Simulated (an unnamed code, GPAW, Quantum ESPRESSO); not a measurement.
# The valence band of ZrO2 as photoemission sees it, part 3 of 8

What would valence photoemission of ZrO2 look like, and what sets its shape?

What experiments report for this system:
- Band energy, valence band maximum below the Fermi level, linear extrapolation of XPS valence band edge: 1.53 eV (XPS valence band; pure t-ZrO2 powder with surface defects; linear extrapolation of XPS edge; defective, non-stoichiometric surface; Fermi level position depends on defects and charge compensation). “Insights Into the Sunlight-Driven Water Oxidation by Ce and Er-Doped ZrO2”, 2018, pmc:6113700.

unnamed code, Quantum ESPRESSO 7.5 and GPAW 26.7.0; DFT, PBE, plane-wave PAW, default files, scalar-relativistic (the session's first sound run).

So far, gap on the path (eV): step 2 (self-consistent run, DOS and bands, PBE) 4.01; step 3 (with spin–orbit coupling, PBE spin-orbit) 4.01; step 4 (with PBEsol) 3.95.

**6. The same cell in Quantum ESPRESSO**

This step: DFT, PBE, plane waves, ultrasoft GBRV pseudopotentials, scalar-relativistic (Quantum ESPRESSO 7.5).

The main run's cell is run in Quantum ESPRESSO, with other potentials, to see which digits hang on the program.

File scf.in:

```
&control
  calculation = 'scf'
  prefix = 'pes'
  outdir = './tmp'
  pseudo_dir = './pp'
  tprnfor = .true.
  tstress = .true.
/
&system
  ibrav = 0
  nat = 6
  ntyp = 2
  ecutwfc = 40.0
  ecutrho = 200.0
  occupations = 'smearing'
  nbnd = 40
  smearing = 'fd'
  degauss = 0.00147
/
&electrons
  conv_thr = 3.6e-08
  mixing_beta = 0.5
  electron_maxstep = 120
/
ATOMIC_SPECIES
Zr 91.2240 zr_pbe_v1.uspp.F.UPF
O 15.9990 o_pbe_v1.2.uspp.F.UPF
CELL_PARAMETERS angstrom
 3.596100000 0.000000000 0.000000000
 0.000000000 3.596100000 0.000000000
 0.000000000 0.000000000 5.177000000
ATOMIC_POSITIONS crystal
Zr 0.500000000 0.500000000 0.500000000
Zr 0.000000000 0.000000000 0.000000000
O 0.500000000 0.000000000 0.797000000
O 0.500000000 0.000000000 0.297000000
O 0.000000000 0.500000000 0.703000000
O 0.000000000 0.500000000 0.203000000
K_POINTS automatic
8 8 6 0 0 0
```

The run is started by

```console
$ OMP_NUM_THREADS=1 mpirun -n 4 pw.x -nk 4 -in scf.in > scf.out
```

Output:

```text
Program PWSCF v.7.5 starts

     This program is part of the open-source Quantum ESPRESSO suite
     for quantum simulation of materials; please cite
         "P. Giannozzi et al., J. Phys.:Condens. Matter 21 395502 (2009);
         "P. Giannozzi et al., J. Phys.:Condens. Matter 29 465901 (2017);
         "P. Giannozzi et al., J. Chem. Phys. 152 154105 (2020);
          URL
     in publications or presentations arising from this work. More details at

     Parallel version (MPI & OpenMP), running on       4 processor cores
     Number of MPI processes:                 4
     Threads/MPI process:                     1

     MPI processes distributed on     1 nodes
     330742 MiB available memory on the printing compute node when the environment starts

     Current dimensions of program PWSCF are:
     Max number of different atomic species (ntypx) = 10
     Max number of k-points (npk) =  40000
     Max angular momentum in pseudopotentials (lmaxx) =  4
     Message from routine setup:
     using ibrav=0 with symmetry is DISCOURAGED, use correct ibrav instead

     K-points division:     npool     =       4
     Subspace diagonalization in iterative solution of the eigenvalue problem:
     a serial algorithm will be used

     G-vector sticks info
     --------------------
     sticks:   dense  smooth     PW     G-vecs:    dense   smooth      PW
     Sum         741     593    185                21641    15455    2693

     Using Slab Decomposition

     bravais-lattice index     =            0
     lattice parameter (alat)  =       6.7956  a.u.
     unit-cell volume          =     451.7917 (a.u.)^3
     number of atoms/cell      =            6
     number of atomic types    =            2
     number of electrons       =        48.00
     number of Kohn-Sham states=           40
     kinetic-energy cutoff     =      40.0000  Ry
     charge density cutoff     =     200.0000  Ry
     scf convergence threshold =      3.6E-08
     mixing beta               =       0.5000
     number of iterations used =            8  plain     mixing
     Exchange-correlation= SLA  PW   PBE  PBE
                           (   1   4   3   4   0   0   0)

     celldm(1)=   6.795644  celldm(2)=   0.000000  celldm(3)=   0.000000
     celldm(4)=   0.000000  celldm(5)=   0.000000  celldm(6)=   0.000000

     crystal axes: (cart. coord. in units of alat)
               a(1) = (   1.000000   0.000000   0.000000 )
               a(2) = (   0.000000   1.000000   0.000000 )
               a(3) = (   0.000000   0.000000   1.439615 )

     reciprocal axes: (cart. coord. in units 2 pi/alat)
               b(1) = (  1.000000  0.000000  0.000000 )
               b(2) = (  0.000000  1.000000  0.000000 )
               b(3) = (  0.000000  0.000000  0.694630 )

     PseudoPot. # 1 for Zr read from file:
     ./pp/zr_pbe_v1.uspp.F.UPF
     Pseudo is Ultrasoft + core correction, Zval = 12.0
     Generated by new atomic code, or converted to UPF format
     Using radial grid of  887 points,  6 beta functions with:
                l(1) =   0
                l(2) =   0
                l(3) =   1
                l(4) =   1
                l(5) =   2
                l(6) =   2
     Q(r) pseudized with  6 coefficients,  rinner =    1.200   1.200   1.200
                                                       1.200   1.200

     PseudoPot. # 2 for O  read from file:
     ./pp/o_pbe_v1.2.uspp.F.UPF
     Pseudo is Ultrasoft + core correction, Zval =  6.0
     Generated by new atomic code, or converted to UPF format
     Using radial grid of  737 points,  5 beta functions with:
                l(1) =   0
                l(2) =   0
                l(3) =   1
                l(4) =   1
                l(5) =   2
     Q(r) pseudized with  8 coefficients,  rinner =    0.900   0.900   0.900
                                                       0.900   0.900

     atomic species   valence    mass     pseudopotential
     Zr               12.00    91.22400     Zr( 1.00)
     O                 6.00    15.99900     O ( 1.00)

     16 Sym. Ops., with inversion, found ( 8 have fractional translation)

   Cartesian axes

     site n.     atom                  positions (alat units)
         1        Zr     tau(   1) = (   0.5000000   0.5000000   0.7198076  )
         2        Zr     tau(   2) = (   0.0000000   0.0000000   0.0000000  )
         3        O      tau(   3) = (   0.5000000   0.0000000   1.1473733  )
         4        O      tau(   4) = (   0.5000000   0.0000000   0.4275657  )
         5        O      tau(   5) = (   0.0000000   0.5000000   1.0120494  )
         6        O      tau(   6) = (   0.0000000   0.5000000   0.2922419  )

     number of k points=    60  Fermi-Dirac smearing, width (Ry)=  0.0015
                       cart. coord. in units 2pi/alat
        k(    1) = (   0.0000000   0.0000000   0.0000000), wk =   0.0052083
        k(    2) = (   0.0000000   0.0000000   0.1157717), wk =   0.0104167
        k(    3) = (   0.0000000   0.0000000   0.2315434), wk =   0.0104167
        k(    4) = (   0.0000000   0.0000000  -0.3473150), wk =   0.0052083
        k(    5) = (   0.0000000   0.1250000   0.0000000), wk =   0.0208333
        k(    6) = (   0.0000000   0.1250000   0.1157717), wk =   0.0416667
        k(    7) = (   0.0000000   0.1250000   0.2315434), wk =   0.0416667
        k(    8) = (   0.0000000   0.1250000  -0.3473150), wk =   0.0208333
        k(    9) = (   0.0000000   0.2500000   0.0000000), wk =   0.0208333
        k(   10) = (   0.0000000   0.2500000   0.1157717), wk =   0.0416667
        k(   11) = (   0.0000000   0.2500000   0.2315434), wk =   0.0416667
        k(   12) = (   0.0000000   0.2500000  -0.3473150), wk =   0.0208333
        k(   13) = (   0.0000000   0.3750000   0.0000000), wk =   0.0208333
        k(   14) = (   0.0000000   0.3750000   0.1157717), wk =   0.0416667
        k(   15) = (   0.0000000   0.3750000   0.2315434), wk =   0.0416667
        k(   16) = (   0.0000000   0.3750000  -0.3473150), wk =   0.0208333
[...]
k(   53) = (   0.3750000  -0.5000000   0.0000000), wk =   0.0208333
        k(   54) = (   0.3750000  -0.5000000   0.1157717), wk =   0.0416667
        k(   55) = (   0.3750000  -0.5000000   0.2315434), wk =   0.0416667
        k(   56) = (   0.3750000  -0.5000000  -0.3473150), wk =   0.0208333
        k(   57) = (  -0.5000000  -0.5000000   0.0000000), wk =   0.0052083
        k(   58) = (  -0.5000000  -0.5000000   0.1157717), wk =   0.0104167
        k(   59) = (  -0.5000000  -0.5000000   0.2315434), wk =   0.0104167
[...]
8.6357   8.6357  10.4006  10.4006  10.4267  10.8905  11.3193  11.3193
    15.5071  16.0660  16.5784  16.5884  18.4051  18.7769  19.4699  19.4699
    20.9460  20.9460  21.3336  23.2683  26.1327  27.0148  27.0148  27.1487

          k = 0.0000 0.0000 0.2315 (  1952 PWs)   bands (ev):

   -36.0074 -35.9795 -14.4390 -14.1049 -14.0036 -14.0036 -13.9251 -13.9251
    -5.6969  -4.7499  -4.6826  -4.1828   7.1906   7.1906   7.2940   7.7114
     8.0950   8.0950   9.4079   9.9031  10.7661  10.7661  11.3631  11.3631
    15.7087  16.3286  16.3288  16.6426  19.1778  19.6203  19.6203  19.6263
    20.5050  20.5050  20.8902  21.6818  26.1012  27.1380  27.4824  27.4824

          k = 0.0000 0.0000-0.3473 (  1948 PWs)   bands (ev):

   -35.9935 -35.9935 -14.2779 -14.2779 -13.9685 -13.9685 -13.9604 -13.9604
[...]
k = 0.0000 0.1250 0.0000 (  1907 PWs)   bands (ev):

[...]
k = 0.0000 0.1250 0.1158 (  1921 PWs)   bands (ev):

[...]
k = 0.0000 0.1250 0.2315 (  1934 PWs)   bands (ev):

[...]
k = 0.0000 0.1250-0.3473 (  1938 PWs)   bands (ev):

[...]
k = 0.0000 0.2500 0.0000 (  1922 PWs)   bands (ev):

[...]
k = 0.0000 0.2500 0.1158 (  1918 PWs)   bands (ev):

[...]
k = 0.0000 0.2500 0.2315 (  1932 PWs)   bands (ev):

[...]
k = 0.0000 0.2500-0.3473 (  1938 PWs)   bands (ev):

[...]
k = 0.0000 0.3750 0.0000 (  1930 PWs)   bands (ev):

[...]
k = 0.0000 0.3750 0.1158 (  1926 PWs)   bands (ev):

[...]
k = 0.0000 0.3750 0.2315 (  1926 PWs)   bands (ev):

[...]
k = 0.0000 0.3750-0.3473 (  1928 PWs)   bands (ev):

[...]
k = 0.0000-0.5000 0.0000 (  1942 PWs)   bands (ev):

[...]
k = 0.0000-0.5000 0.1158 (  1920 PWs)   bands (ev):

[...]
k = 0.0000-0.5000 0.2315 (  1950 PWs)   bands (ev):

[...]
k = 0.0000-0.5000-0.3473 (  1932 PWs)   bands (ev):

[...]
k = 0.1250 0.1250 0.0000 (  1919 PWs)   bands (ev):

[...]
k = 0.1250 0.1250 0.1158 (  1925 PWs)   bands (ev):

[...]
k = 0.1250 0.1250 0.2315 (  1936 PWs)   bands (ev):

[...]
k = 0.1250 0.1250-0.3473 (  1930 PWs)   bands (ev):

[...]
k = 0.1250 0.2500 0.0000 (  1923 PWs)   bands (ev):

[...]
k = 0.1250 0.2500-0.3473 (  1934 PWs)   bands (ev):

[...]
k = 0.1250 0.3750-0.3473 (  1922 PWs)   bands (ev):

[...]
k = 0.1250-0.5000 0.0000 (  1922 PWs)   bands (ev):

[...]
k = 0.1250-0.5000 0.1158 (  1920 PWs)   bands (ev):

[...]
k = 0.1250-0.5000 0.2315 (  1930 PWs)   bands (ev):

[...]
k = 0.1250-0.5000-0.3473 (  1924 PWs)   bands (ev):

[...]
k = 0.2500 0.2500 0.1158 (  1935 PWs)   bands (ev):

[...]
k = 0.2500 0.2500 0.2315 (  1917 PWs)   bands (ev):

[...]
k = 0.2500 0.2500-0.3473 (  1944 PWs)   bands (ev):

[...]
k = 0.2500 0.3750 0.0000 (  1935 PWs)   bands (ev):

[...]
k = 0.2500 0.3750 0.1158 (  1936 PWs)   bands (ev):

[...]
k = 0.2500 0.3750 0.2315 (  1927 PWs)   bands (ev):

[...]
k = 0.2500 0.3750-0.3473 (  1928 PWs)   bands (ev):

[...]
k = 0.2500-0.5000 0.0000 (  1924 PWs)   bands (ev):

[...]
k = 0.2500-0.5000 0.1158 (  1936 PWs)   bands (ev):

[...]
k = 0.2500-0.5000 0.2315 (  1938 PWs)   bands (ev):

[...]
k = 0.2500-0.5000-0.3473 (  1928 PWs)   bands (ev):

[...]
k = 0.3750 0.3750 0.0000 (  1952 PWs)   bands (ev):

[...]
k = 0.3750 0.3750 0.1158 (  1936 PWs)   bands (ev):

[...]
k = 0.3750 0.3750 0.2315 (  1937 PWs)   bands (ev):

[...]
k = 0.3750 0.3750-0.3473 (  1944 PWs)   bands (ev):

[...]
k = 0.3750-0.5000 0.0000 (  1940 PWs)   bands (ev):

[...]
k = 0.3750-0.5000 0.1158 (  1942 PWs)   bands (ev):

[...]
k = 0.3750-0.5000 0.2315 (  1930 PWs)   bands (ev):

[...]
k = 0.3750-0.5000-0.3473 (  1936 PWs)   bands (ev):

[...]
k =-0.5000-0.5000 0.0000 (  1932 PWs)   bands (ev):

[...]
k =-0.5000-0.5000 0.1158 (  1940 PWs)   bands (ev):

[...]
k =-0.5000-0.5000 0.2315 (  1940 PWs)   bands (ev):

[...]
9.1702   9.1702  10.0554  10.0554  10.0652  10.0652  11.3371  11.3371
    16.5792  16.5792  16.9391  16.9391  17.8355  17.8355  18.1528  18.1528
    19.5965  19.5965  24.6635  24.6635  26.6660  26.6660  27.6103  27.6103

          k =-0.5000-0.5000-0.3473 (  1920 PWs)   bands (ev):

   -35.9596 -35.9596 -14.3961 -14.3961 -14.3961 -14.3961 -14.0624 -14.0624
    -4.3738  -4.3738  -4.3738  -4.3738   7.1669   7.1669   7.4764   7.4764
     9.5944   9.5944   9.5944   9.5944  10.0305  10.0305  11.3778  11.3778
    16.5910  16.5910  16.9996  16.9996  17.9679  17.9679  17.9679  17.9679
    19.6332  19.6332  24.4361  24.4361  27.5870  27.5876  27.7617  27.7617

     the Fermi energy is    14.0889 ev

!    total energy              =    -328.41635161 Ry
     estimated scf accuracy    <          3.1E-09 Ry
     smearing contrib. (-TS)   =       0.00000000 Ry
     internal energy E=F+TS    =    -328.41635161 Ry

     The total energy is F=E-TS. E is the sum of the following terms:
     one-electron contribution =     -50.69526818 Ry
     hartree contribution      =      55.53107279 Ry
     xc contribution           =     -65.21212536 Ry
     ewald contribution        =    -268.04003087 Ry

     convergence has been achieved in   9 iterations

     negative rho (up, down):  1.342E-01 0.000E+00

     Forces acting on atoms (cartesian axes, Ry/au):

     atom    1 type  1   force =     0.00000000    0.00000000    0.00000000
     atom    2 type  1   force =     0.00000000    0.00000000    0.00000000
     atom    3 type  2   force =     0.00000000    0.00000000    0.00152805
     atom    4 type  2   force =     0.00000000    0.00000000    0.00152805
     atom    5 type  2   force =     0.00000000    0.00000000   -0.00152805
     atom    6 type  2   force =     0.00000000    0.00000000   -0.00152805

     Total force =     0.003056     Total SCF correction =     0.000015

     Computing stress (Cartesian axis) and pressure

     negative rho (up, down):  1.342E-01 0.000E+00
          total   stress  (Ry/bohr**3)                   (kbar)     P=       54.04
   0.00034618   0.00000000   0.00000000           50.93        0.00        0.00
   0.00000000   0.00034618   0.00000000            0.00       50.93        0.00
   0.00000000   0.00000000   0.00040975            0.00        0.00       60.28

     XML data file, charge density, pseudopotentials, collected wavefunctions

     Called by init_run:

     Called by electrons:

     Called by c_bands:

     Called by *egterg:

     Called by h_psi:

     General routines

     Parallel routines

=------------------------------------------------------------------------------=
   JOB DONE.
=------------------------------------------------------------------------------=
```

Numbers from this step:

| Item | Value |
| --- | --- |
| free energy | -4468.3321 eV |
| Fermi energy | 14.09 eV |
| pressure | 5.404 GPa |
| gap on the k-mesh | 4.027 eV |

At this level the gap is 4.03 eV on the k-mesh of the self-consistent run, which can miss the band edges.

[end of part 3 of 8]

[Logs are printed without paths, hosts, clocks, repeated set-up lines and the standing remarks that a program may print on its own settings, such as how far it seeks lower states.]

[Hosts, paths, dates, database ids (printed as entryN), source tags and the programs' standing remarks are cut or masked in the printed files.]

[Maps of the electrostatic potential energy from the unnamed code leave out the sawtooth potential of an applied field or a dipole correction, so their vacuum need not be flat; work functions include it.]

[Peak lists hold at most the 14 tallest peaks of each spectrum; further lines can be left out.]
